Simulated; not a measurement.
# Sr2HN: band edges against volume, part 2 of 4

Aim: follow the gap, extrema and masses of Sr2HN with volume. The cell was relaxed beforehand at this level; its volume lies 3.4 % under that of the starting entry.

DFT PBEsol, scalar-relativistic, plane waves, PAW.

So far. Step 4 (Band mesh and path, band mesh 12×12×12, V/V0 1.06): On this path the gap is nearly direct (within 0.01 eV), 1.81 eV, with the valence top between T and H2 and the conduction bottom at L.

**5. Curvature at the band edges, V/V0 1.06**

Central differences along 13 directions give the curvature at each extremum. Two step lengths are used, which the caption names.

input.yaml reads:

```yaml
crystal:
  lattice:
    - [1.9100632503, 1.1027755317, 6.4321774934]
    - [-1.9100632503, 1.1027755317, 6.4321774934]
    - [0.0, -2.2055510635, 6.4321774934]
  atoms:
    - { symbol: Sr, position: [0.7628379496, 0.7628379496, 0.7628379496] }
    - { symbol: Sr, position: [0.2371620504, 0.2371620504, 0.2371620504] }
    - { symbol: H, position: [1.0, 0.0, 0.0] }
    - { symbol: "N", position: [0.5, 0.5, 0.5] }
kpoints:
  mp_grid: { grid: [9, 9, 9] }
hamiltonian:
  xc: pbesol
scf:
  occupations: { method: gaussian, width: 0.01 }
  n_extra_bands: 10
output:
  eigenvalues: true
  eigenstates:
    kpoints:
      - [0.0, 0.0, -0.5]
      - [0.002431968, -0.002431968, -0.5]
      - [0.001404097, 0.001404097, -0.502808195]
      - [0.008189703, 0.008189703, -0.491810297]
      - [0.002712508, -0.000726814, -0.501985694]
      - [0.000726814, -0.002712508, -0.498014306]
      - [0.007510655, 0.004071333, -0.494209006]
      - [-0.004071333, -0.007510655, -0.505790994]
      [... 204 more points cut here ...]
checkpoint:
  read: start.run
  write: ck
  compress: false
  write_wavefunctions: false
  write_every: 100000
```

The run is started by

```bash
> dft run input.yaml --threads 4 --pin off --max-ram 8192MiB --backend cpu --events-out ev --progress --plain --runs-dir out
```

Numbers of over 12 decimals in the logs are rounded to 6 here.

The program printed:

```text
[...]
Crystal: 4 atoms, lattice volume = 81.291 Å³
Basis set: ecut = 420 eV, 1599 PW (Γ), FFT grids on a1−a3, a2−a3, a3
Bands: 23, of which v1, the nominal top of the filled ones, is band 13 counted from 1 (12 counted from 0)
Symmetry: 12 space group operations
[...]
k-points: 85 of 729
[...]
SCF iter   7: F=-7381.259238 eV  HF=-7381.259238 eV  |F-HF|=1.82e-12  |Δ(HF+E_count)|=  9.09e-13  Δρ=9.89e-9  dr2=9.74e-14  ethr=1.00e-12  ⟨swp⟩=1.0  Hψ=4250  notcnv=0
SCF 1 converged in 7 iterations: F = -7381.259238 eV  dr2 = 9.74e-14
[...]
SCF converged after 7 iterations
Free energy (F): -7381.259238 eV
[...]
Internal energy: -7381.259238 eV  (E = F + TS)
E sigma→0 (E₀):  -7381.259238 eV
Fermi energy:    7.451647 eV
[...]
--- Band table (eV; the first three rows and the last of 85) ---
  k-point 0: bands = [... 9 lower, 3.1243, 4.9688, 6.2950, 6.2950, 10.8182, 10.9073, 11.2259, 11.2259, ... 6 higher]
  k-point 1: bands = [... 9 lower, 3.1594, 5.1572, 6.2987, 6.3308, 10.2874, 10.8530, 11.2743, 11.3319, ... 6 higher]
  k-point 2: bands = [... 9 lower, 3.3523, 5.5454, 6.2310, 6.4059, 9.6588, 9.9367, 11.1666, 11.6047, ... 6 higher]
  k-point 84: bands = [... 9 lower, 3.0315, 5.8583, 6.1229, 6.3486, 8.9716, 10.1789, 11.3826, 11.6174, ... 6 higher]
```

It took 4.6 s on 4 threads of Arm Neoverse V2, shared host; peak memory 0.4 GiB; 18 s of CPU time.

Numbers from this step:

```
gap                             : 1.806 eV
least direct gap at the extrema : 1.816 eV
```

Principal masses from central differences at 0.008 and 0.03 1/Å; none where several bands meet, where no mass tensor could be fitted or where the gap at the point is too small for a parabola. Band extrema:

```csv
band,point,k1,k2,k3,valleys in the zone,degeneracy,E - E_VBM (eV),direct gap there (eV),m1 (m_e),m2 (m_e),m3 (m_e),DOS mass of one valley (m_e),conductivity mass (m_e),non-parabolicity (1/eV)
conduction,L,0,0,-0.5,3,1,1.806,1.816,0.393,0.791,1.05,0.688,0.63,-
conduction,T,-0.5,-0.5,-0.5,1,1,2.056,2.239,0.215,0.356,0.356,0.301,0.292,-
valence,"(0.28,0.5,0.72)",0.2802,-0.4999,-0.2804,6,1,0,2.419,4.44,5.37,5.83,5.18,5.14,-
valence,L,0,0,-0.5,3,1,-0.0102,1.816,1.24,7.98,16.4,5.45,3.02,-
```

Cartesian directions of the cell. Directional masses, by row:

| band | point | branch from the edge | offset from the edge (eV) | m along 100 (m_e) | m along 010 (m_e) | m along 001 (m_e) | m along 110 (m_e) | m along 101 (m_e) | m along 011 (m_e) | m along 111 (m_e) |
| --- | --- | --- | --- | --- | --- | --- | --- | --- | --- | --- |
| conduction | L | 1 | 0 | 1.05 | 0.415 | 0.714 | 0.595 | 0.849 | 0.435 | 0.54 |
| conduction | T | 1 | 0 | 0.356 | 0.356 | 0.215 | 0.356 | 0.268 | 0.268 | 0.292 |
| valence | (0.28,0.5,0.72) | 1 | 0 | 5.22 | 4.72 | 5.61 | 4.45 | 5.69 | 5.09 | 4.81 |
| valence | L | 1 | 0 | 1.22 | 13.1 | 7.98 | 2.33 | 2.18 | 8.95 | 2.94 |
| valence | L | 2 | 0.0613 | 11.1 | 0.98 | - | 1.81 | 32.6 | 1.88 | 2.56 |

At V/V0 = 1.06 the gap is 1.81 eV, from k = (0.28, 0.5, 0.72) to L.

**6. Another volume, V/V0 1.03**

The next volume of the series.

The cell differs from the one that the last finished run ended in (a 6.800 → 6.677 Å, b 6.800 → 6.677 Å, c 6.800 → 6.677 Å, α 32.6 → 33.1°, β 32.6 → 33.1°, γ 32.6 → 33.1°).

input.yaml reads:

```yaml
crystal:
  lattice:
    - [1.9017127568, 1.0979543721, 6.3051444058]
    - [-1.9017127568, 1.0979543721, 6.3051444058]
    - [0.0, -2.1959087442, 6.3051444058]
  atoms:
    - { symbol: Sr, position: [0.7609611592, 0.7609611592, 0.7609611592] }
    - { symbol: Sr, position: [0.2390388408, 0.2390388408, 0.2390388408] }
    - { symbol: H, position: [1.0, 0.0, 0.0] }
    - { symbol: "N", position: [0.5, 0.5, 0.5] }
kpoints:
  mp_grid: { grid: [9, 9, 9] }
hamiltonian:
  xc: pbesol
scf:
  occupations: { method: gaussian, width: 0.02 }
output:
  forces: true
  stress: true
  eigenvalues: true
relax:
  adjacent_minimum: "off"
  f_tol: 0.001
  max_steps: 60
  cell: { stress_tol: 0.02, fix: [volume] }
```

The program printed:

```text
[...]
Crystal: 4 atoms, lattice volume = 78.991 Å³
Basis set: ecut = 420 eV, 1545 PW (Γ), FFT grids on a1−a3, a2−a3, a3, exchange–correlation on 54×54×90 points (8 copies of the dense FFT grid, shifted against one another)
Bands: 17, of which v1, the nominal top of the filled ones, is band 13 counted from 1 (12 counted from 0)
Symmetry: 12 space group operations
[...]
--- Relaxed structure (5 steps of the walk, 4 accepted, 1 SCFs on fresh bases) ---
[...]
cell:  # Å, volume = 78.9906 Å³
    - [1.896644, 1.095028, 6.338889]
    - [-1.896644, 1.095028, 6.338889]
    - [0, -2.190056, 6.338889]
  atoms:
    - { symbol: Sr, position: [0.761918, 0.761918, 0.761918] }
    - { symbol: Sr, position: [0.238082, 0.238082, 0.238082] }
    - { symbol: H, position: [1.0, 0.0, 0.0] }
    - { symbol: N, position: [0.500000, 0.500000, 0.500000] }
[key lines of the parts left out:]
SCF converged after 6 iterations
Free energy (F): -7381.283863 eV
Fermi energy:    7.730122 eV
P = ⅓ Tr σ = -1.1909 GPa (-11.909 kbar)
```

Wall time 11 s (4 threads); peak memory 0.37 GiB; 42 s of CPU time.

The steps of the relaxation:

| step | energy less that of the first step (eV) | largest force component (eV/Å) | pressure (GPa) | volume (Å³) |
| --- | --- | --- | --- | --- |
| 1 | 0.0000 | 0.1841 | -1.65 | 78.99 |
| 2 | 0.0642 | 0.9184 | 0.69 | 78.99 |
| 3 | -0.0033 | 0.0075 | -1.24 | 78.99 |
| 4 | -0.0034 | 0.0016 | -1.19 | 78.99 |
| 5 | -0.0034 | 0.0000 | -1.19 | 78.99 |
| 6* | -0.0034 | 0.0000 | -1.19 | 78.99 |

Relaxation steps marked * repeat the geometry before them on a plane-wave basis chosen anew for their cell, so energy and pressure can jump there. Relaxation step 2 was tried and not accepted.

The run keeps the 12 symmetry operations that it works with, so distortions that break them were not tested.

```csv
"conventional cell, symmetrised",before,after,change
a (Å),3.803,3.793,-0.3 %
b (Å),3.803,3.793,-0.3 %
c (Å),18.915,19.017,+0.5 %
volume (Å³/atom),19.75,19.75,-0.0 %
```

The atoms that moved most (Å, as changes of fractional coordinates times the final cell):

| atom | dx | dy | dz | length |
| --- | --- | --- | --- | --- |
| Sr1 | 0.000 | 0.000 | 0.018 | 0.018 |
| Sr2 | 0.000 | 0.000 | -0.018 | 0.018 |

Final coordinates:

```cif
data_structure
_symmetry_space_group_name_H-M 'P 1'
_symmetry_Int_Tables_number 1
_cell_length_a 6.7066
_cell_length_b 6.7066
_cell_length_c 6.7066
_cell_angle_alpha 32.855
_cell_angle_beta 32.855
_cell_angle_gamma 32.855
_cell_volume 78.99
loop_
_atom_site_label
_atom_site_type_symbol
_atom_site_fract_x
_atom_site_fract_y
_atom_site_fract_z
_atom_site_occupancy
Sr1 Sr 0.76192 0.76192 0.76192 1
Sr2 Sr 0.23808 0.23808 0.23808 1
H3 H 0.00000 0.00000 0.00000 1
N4 N 0.50000 0.50000 0.50000 1
```

The relaxation ends with a largest force component of 2.4e-5 eV/Å.

**7. Bands over the whole zone, band mesh 18×18×18, V/V0 1.03**

input.yaml reads:

```yaml
crystal:
  lattice:
    - [1.8966442248, 1.0950280538, 6.3388887711]
    - [-1.8966442248, 1.0950280538, 6.3388887711]
    - [0.0, -2.1900561075, 6.3388887711]
  atoms:
    - { symbol: Sr, position: [0.7619177357, 0.7619177357, 0.7619177357] }
    - { symbol: Sr, position: [0.2380822643, 0.2380822643, 0.2380822643] }
    - { symbol: H, position: [1.0, 0.0, 0.0] }
    - { symbol: "N", position: [0.5, 0.5, 0.5] }
kpoints:
  mp_grid: { grid: [9, 9, 9] }
  band_path:
    path:
      - [[0.0, 0.0, 0.0], [0.5, 0.5, 0.5], [0.81343884, 0.18656116, 0.5]]
      - [[0.5, -0.18656116, 0.18656116], [0.5, 0.0, 0.0], [0.0, 0.0, 0.0], [0.34328058, -0.34328058, 0.0]]
      - [[0.65671942, 0.0, 0.34328058], [0.5, 0.0, 0.5], [0.0, 0.0, 0.0]]
    npoints: 8
hamiltonian:
  xc: pbesol
scf:
  occupations: { method: gaussian, width: 0.01 }
  n_extra_bands: 10
output:
  eigenvalues: true
  boltztrap: { nscf_kmesh: [18, 18, 18] }
checkpoint:
  read: start.run
  write: ck
  compress: false
  write_wavefunctions: false
  write_every: 100000
```

The program printed:

```text
[...]
Crystal: 4 atoms, lattice volume = 78.991 Å³
Basis set: ecut = 420 eV, 1545 PW (Γ), FFT grids on a1−a3, a2−a3, a3
Bands: 23, of which v1, the nominal top of the filled ones, is band 13 counted from 1 (12 counted from 0)
Symmetry: 12 space group operations
[...]
k-points: 85 of 729
[...]
--- Band table (eV; the first three rows and the last of 85) ---
  k-point 0: bands = [... 9 lower, 3.3484, 5.2230, 6.5689, 6.5689, 11.1577, 11.3407, 11.5273, 11.5273, ... 6 higher]
  k-point 1: bands = [... 9 lower, 3.3766, 5.4161, 6.5842, 6.6066, 10.6086, 11.1865, 11.6175, 11.6313, ... 6 higher]
  k-point 2: bands = [... 9 lower, 3.5605, 5.8143, 6.5248, 6.6857, 9.9669, 10.2069, 11.4764, 11.8993, ... 6 higher]
  k-point 84: bands = [... 9 lower, 3.2411, 6.1472, 6.4051, 6.6273, 9.3183, 10.4593, 11.6829, 11.9364, ... 6 higher]
[key lines of the parts left out:]
SCF converged after 6 iterations
Free energy (F): -7381.283867 eV
Fermi energy:    7.730071 eV
```

Wall time 11 s (4 threads); peak memory 0.62 GiB; 42 s of CPU time.

Electronic bands along the path, in eV, zero at the Fermi level of the run; v1 is the highest filled band, c1 the lowest empty one:

```
     point     v4     v3     v2     v1    c1    c2    c3    c4
         Γ  -4.38  -2.51  -1.16  -1.16  3.43  3.61  3.80  3.80
   halfway  -4.52  -2.10  -1.15  -1.15  2.06  3.90  3.90  3.92
         T  -4.63  -1.62  -1.13  -1.13  1.18  3.85  3.98  3.98
   halfway  -3.99  -1.64  -1.40  -0.98  1.65  2.27  3.12  4.07
        H2  -3.31  -1.48  -1.34  -1.01  1.45  1.76  2.95  3.69
jump to H0  -3.31  -1.48  -1.34  -1.01  1.45  1.76  2.95  3.69
   halfway  -3.32  -1.68  -1.18  -1.03  1.11  2.19  2.65  4.67
         L  -3.46  -1.84  -1.02  -0.95  0.84  1.88  3.78  4.50
   halfway  -4.09  -1.83  -1.24  -1.03  2.10  2.27  3.72  4.25
         Γ  -4.38  -2.51  -1.16  -1.16  3.43  3.61  3.80  3.80
   halfway  -3.97  -1.57  -1.31  -1.03  1.99  2.03  3.12  4.29
        S0  -3.29  -1.48  -1.34  -1.03  1.41  1.84  2.90  3.75
jump to S2  -3.29  -1.48  -1.34  -1.03  1.41  1.84  2.90  3.75
   halfway  -3.36  -2.00  -1.03  -1.00  1.35  1.70  3.35  3.88
         F  -3.35  -2.28  -1.00  -1.00  1.17  1.69  3.68  4.83
   halfway  -4.19  -1.61  -1.23  -1.02  1.63  2.57  3.72  4.13
         Γ  -4.38  -2.51  -1.16  -1.16  3.43  3.61  3.80  3.80
```

On this path the gap is indirect, 1.78 eV, with the valence top between T and H2 and the conduction bottom at L. The least direct gap is 1.79 eV.

**8. Effective masses, V/V0 1.03**

input.yaml, the sections that differ from step 7:

```yaml
kpoints:
  mp_grid: { grid: [9, 9, 9] }
output:
  eigenvalues: true
  eigenstates:
    kpoints:
      - [0.0, 0.0, -0.5]
      - [0.002414882, -0.002414882, -0.5]
      - [0.001394233, 0.001394233, -0.502788466]
      - [0.008070924, 0.008070924, -0.491929076]
      - [0.002693451, -0.000721708, -0.501971743]
      - [0.000721708, -0.002693451, -0.498028257]
      - [0.007414585, 0.003999425, -0.494292995]
      - [-0.003999425, -0.007414585, -0.505707005]
      [... 204 more points cut here ...]
# crystal, hamiltonian, scf, checkpoint: as in step 7
```

The program printed:

```text
[...]
Crystal: 4 atoms, lattice volume = 78.991 Å³
Basis set: ecut = 420 eV, 1545 PW (Γ), FFT grids on a1−a3, a2−a3, a3
Bands: 23, of which v1, the nominal top of the filled ones, is band 13 counted from 1 (12 counted from 0)
Symmetry: 12 space group operations
[...]
k-points: 85 of 729
[...]
--- Band table (eV; the first three rows and the last of 85) ---
  k-point 0: bands = [... 9 lower, 3.3484, 5.2230, 6.5689, 6.5689, 11.1577, 11.3407, 11.5273, 11.5273, ... 6 higher]
  k-point 1: bands = [... 9 lower, 3.3766, 5.4161, 6.5842, 6.6066, 10.6086, 11.1865, 11.6175, 11.6313, ... 6 higher]
  k-point 2: bands = [... 9 lower, 3.5605, 5.8143, 6.5248, 6.6857, 9.9669, 10.2069, 11.4764, 11.8993, ... 6 higher]
  k-point 84: bands = [... 9 lower, 3.2411, 6.1472, 6.4051, 6.6273, 9.3183, 10.4593, 11.6829, 11.9364, ... 6 higher]
[key lines of the parts left out:]
SCF converged after 6 iterations
Free energy (F): -7381.283867 eV
Fermi energy:    7.730071 eV
```

It took 4.9 s on 4 threads; peak memory 0.4 GiB.

At V/V0 = 1.03 the gap is 1.78 eV, from k = (0.28, 0.5, 0.72) to L, against 1.81 eV (k = (0.28, 0.5, 0.72) to L) at 1.06.

**9. Another volume, V/V0 0.97**

The next volume of the series.

The cell differs from the one that the last finished run ended in (a 6.707 → 6.544 Å, b 6.707 → 6.544 Å, c 6.707 → 6.544 Å, α 32.9 → 33.1°, β 32.9 → 33.1°, γ 32.9 → 33.1°).

input.yaml reads:

```yaml
crystal:
  lattice:
    - [1.8640451309, 1.0762069581, 6.1802570799]
    - [-1.8640451309, 1.0762069581, 6.1802570799]
    - [0.0, -2.1524139162, 6.1802570799]
  atoms:
    - { symbol: Sr, position: [0.7609611592, 0.7609611592, 0.7609611592] }
    - { symbol: Sr, position: [0.2390388408, 0.2390388408, 0.2390388408] }
    - { symbol: H, position: [1.0, 0.0, 0.0] }
    - { symbol: "N", position: [0.5, 0.5, 0.5] }
kpoints:
  mp_grid: { grid: [9, 9, 9] }
hamiltonian:
  xc: pbesol
scf:
  occupations: { method: gaussian, width: 0.02 }
output:
  forces: true
  stress: true
  eigenvalues: true
relax:
  adjacent_minimum: "off"
  f_tol: 0.001
  max_steps: 60
  cell: { stress_tol: 0.02, fix: [volume] }
```

The program printed:

```text
[...]
Crystal: 4 atoms, lattice volume = 74.389 Å³
Basis set: ecut = 420 eV, 1455 PW (Γ), FFT grids on a1−a3, a2−a3, a3, exchange–correlation on 50×50×90 points (8 copies of the dense FFT grid, shifted against one another)
Bands: 17, of which v1, the nominal top of the filled ones, is band 13 counted from 1 (12 counted from 0)
Symmetry: 12 space group operations
[...]
cell:  # Å, volume = 74.3892 Å³
    - [1.869161, 1.079161, 6.146473]
    - [-1.869161, 1.079161, 6.146473]
    - [-2.1685076740880516e-18, -2.158321, 6.146473]
  atoms:
    - { symbol: Sr, position: [0.759976, 0.759976, 0.759976] }
    - { symbol: Sr, position: [0.240024, 0.240024, 0.240024] }
    - { symbol: H, position: [1.0, 0.0, -5.551115123125783e-17] }
    - { symbol: N, position: [0.5, 0.5, 0.5] }
[key lines of the parts left out:]
SCF converged after 6 iterations
Free energy (F): -7381.282881 eV
Fermi energy:    8.341840 eV
P = ⅓ Tr σ = 1.3869 GPa (13.869 kbar)
```

Wall time 11 s (4 threads); peak memory 0.36 GiB; 40 s of CPU time.

The steps of the relaxation:

```
step  energy less that of the first step (eV)  largest force component (eV/Å)  pressure (GPa)  volume (Å³)
   1                                   0.0000                          0.2065            1.93        74.39
   2                                   0.0566                          0.8845           -0.29        74.39
   3                                  -0.0037                          0.0093            1.39        74.39
   4                                  -0.0038                          0.0015            1.39        74.39
   5                                  -0.0038                          0.0000            1.39        74.39
  6*                                  -0.0038                          0.0001            1.39        74.39
```

Relaxation steps marked * repeat the geometry before them on a plane-wave basis chosen anew for their cell, so energy and pressure can jump there. Relaxation step 2 was tried and not accepted.

Forces are held to the 12 operations that the run works with; a distortion that breaks them can't arise in this run.

| conventional cell, symmetrised | before | after | change |
| --- | --- | --- | --- |
| a (Å) | 3.728 | 3.738 | +0.3 % |
| b (Å) | 3.728 | 3.738 | +0.3 % |
| c (Å) | 18.541 | 18.439 | -0.5 % |
| volume (Å³/atom) | 18.60 | 18.60 | -0.0 % |

The atoms that moved most (Å, as changes of fractional coordinates times the final cell):

```csv
atom,dx,dy,dz,length
Sr2,0.000,0.000,0.018,0.018
Sr1,0.000,0.000,-0.018,0.018
```

The relaxed structure:

```cif
data_structure
_symmetry_space_group_name_H-M 'P 1'
_symmetry_Int_Tables_number 1
_cell_length_a 6.5144
_cell_length_b 6.5144
_cell_length_c 6.5144
_cell_angle_alpha 33.348
_cell_angle_beta 33.348
_cell_angle_gamma 33.348
_cell_volume 74.39
loop_
_atom_site_label
_atom_site_type_symbol
_atom_site_fract_x
_atom_site_fract_y
_atom_site_fract_z
_atom_site_occupancy
Sr1 Sr 0.75998 0.75998 0.75998 1
Sr2 Sr 0.24002 0.24002 0.24002 1
H3 H 0.00000 0.00000 0.00000 1
N4 N 0.50000 0.50000 0.50000 1
```

The relaxation ends with a largest force component of 7.6e-5 eV/Å.

**10. Bands over the whole zone, band mesh 18×18×18, V/V0 0.97**

input.yaml reads:

```yaml
crystal:
  lattice:
    - [1.8691610121, 1.0791606135, 6.1464727324]
    - [-1.8691610121, 1.0791606135, 6.1464727324]
    - [0.0, -2.158321227, 6.1464727324]
  atoms:
    - { symbol: Sr, position: [0.7599757921, 0.7599757921, 0.7599757921] }
    - { symbol: Sr, position: [0.2400242079, 0.2400242079, 0.2400242079] }
    - { symbol: H, position: [1.0, 0.0, 0.0] }
    - { symbol: "N", position: [0.5, 0.5, 0.5] }
kpoints:
  mp_grid: { grid: [9, 9, 9] }
  band_path:
    path:
      - [[0.0, 0.0, 0.0], [0.5, 0.5, 0.5], [0.81278252, 0.18721748, 0.5]]
      - [[0.5, -0.18721748, 0.18721748], [0.5, 0.0, 0.0], [0.0, 0.0, 0.0], [0.34360874, -0.34360874, 0.0]]
      - [[0.65639126, 0.0, 0.34360874], [0.5, 0.0, 0.5], [0.0, 0.0, 0.0]]
    npoints: 8
hamiltonian:
  xc: pbesol
scf:
  occupations: { method: gaussian, width: 0.01 }
  n_extra_bands: 10
output:
  eigenvalues: true
  boltztrap: { nscf_kmesh: [18, 18, 18] }
checkpoint:
  read: start.run
  write: ck
  compress: false
  write_wavefunctions: false
  write_every: 100000
```

The program printed:

```text
[...]
Crystal: 4 atoms, lattice volume = 74.389 Å³
Basis set: ecut = 420 eV, 1443 PW (Γ), FFT grids on a1−a3, a2−a3, a3
Bands: 23, of which v1, the nominal top of the filled ones, is band 13 counted from 1 (12 counted from 0)
Symmetry: 12 space group operations
[...]
k-points: 85 of 729
[...]
--- Band table (eV; the first three rows and the last of 85) ---
  k-point 0: bands = [... 9 lower, 3.8709, 5.7698, 7.1534, 7.1534, 11.8783, 12.1639, 12.1639, 12.2245, ... 6 higher]
  k-point 1: bands = [... 9 lower, 3.8807, 5.9733, 7.1954, 7.1970, 11.2937, 11.8526, 12.2633, 12.3059, ... 6 higher]
  k-point 2: bands = [... 9 lower, 4.0406, 6.3932, 7.1586, 7.2842, 10.6245, 10.8023, 12.1355, 12.5220, ... 6 higher]
  k-point 84: bands = [... 9 lower, 3.7257, 6.7775, 7.0099, 7.2238, 10.0455, 11.0636, 12.3333, 12.6053, ... 6 higher]
[key lines of the parts left out:]
SCF converged after 6 iterations
Free energy (F): -7381.282884 eV
Fermi energy:    8.341790 eV
```

Elapsed: 10 s, on 4 threads; peak memory 0.61 GiB.

Electronic bands along the path, in eV, zero at the Fermi level of the run; v1 is the highest filled band, c1 the lowest empty one:

```
     point     v4     v3     v2     v1    c1    c2    c3    c4
         Γ  -4.47  -2.57  -1.19  -1.19  3.54  3.82  3.82  3.88
   halfway  -4.63  -2.12  -1.17  -1.17  2.24  3.95  3.95  3.99
         T  -4.76  -1.59  -1.15  -1.15  1.32  3.91  4.03  4.03
   halfway  -4.13  -1.63  -1.44  -0.97  1.62  2.22  3.25  4.19
        H2  -3.51  -1.48  -1.34  -1.01  1.42  1.76  3.13  3.83
jump to H0  -3.51  -1.48  -1.34  -1.01  1.42  1.76  3.13  3.83
   halfway  -3.50  -1.67  -1.19  -1.04  1.11  2.30  2.60  4.87
         L  -3.64  -1.83  -1.02  -0.95  0.82  1.98  3.72  4.77
   halfway  -4.22  -1.85  -1.22  -1.04  2.11  2.28  3.77  4.26
         Γ  -4.47  -2.57  -1.19  -1.19  3.54  3.82  3.82  3.88
   halfway  -4.11  -1.60  -1.29  -1.03  1.96  2.09  3.10  4.49
        S0  -3.49  -1.49  -1.33  -1.03  1.38  1.84  3.06  3.90
jump to S2  -3.49  -1.49  -1.33  -1.03  1.38  1.84  3.06  3.90
   halfway  -3.54  -2.06  -1.02  -1.01  1.26  1.77  3.55  4.00
         F  -3.51  -2.35  -1.02  -1.01  1.07  1.79  3.90  4.85
   halfway  -4.34  -1.63  -1.19  -1.03  1.60  2.62  3.87  4.12
         Γ  -4.47  -2.57  -1.19  -1.19  3.54  3.82  3.82  3.88
```

On this path the gap is indirect, 1.73 eV, with the valence top between T and H2 and the conduction bottom at L. The least direct gap is 1.77 eV.

(Part 2 of 4 ends here.)

[Launcher and loader lines and one remark on files are left out of these logs.]

[Logs are printed without paths, hosts, clocks, repeated set-up lines and the standing remarks that a program may print on its own settings, such as how far it seeks lower states.]

[Hosts, paths, dates, database ids (printed as entryN), source tags and the programs' standing remarks are cut or masked in the printed files.]
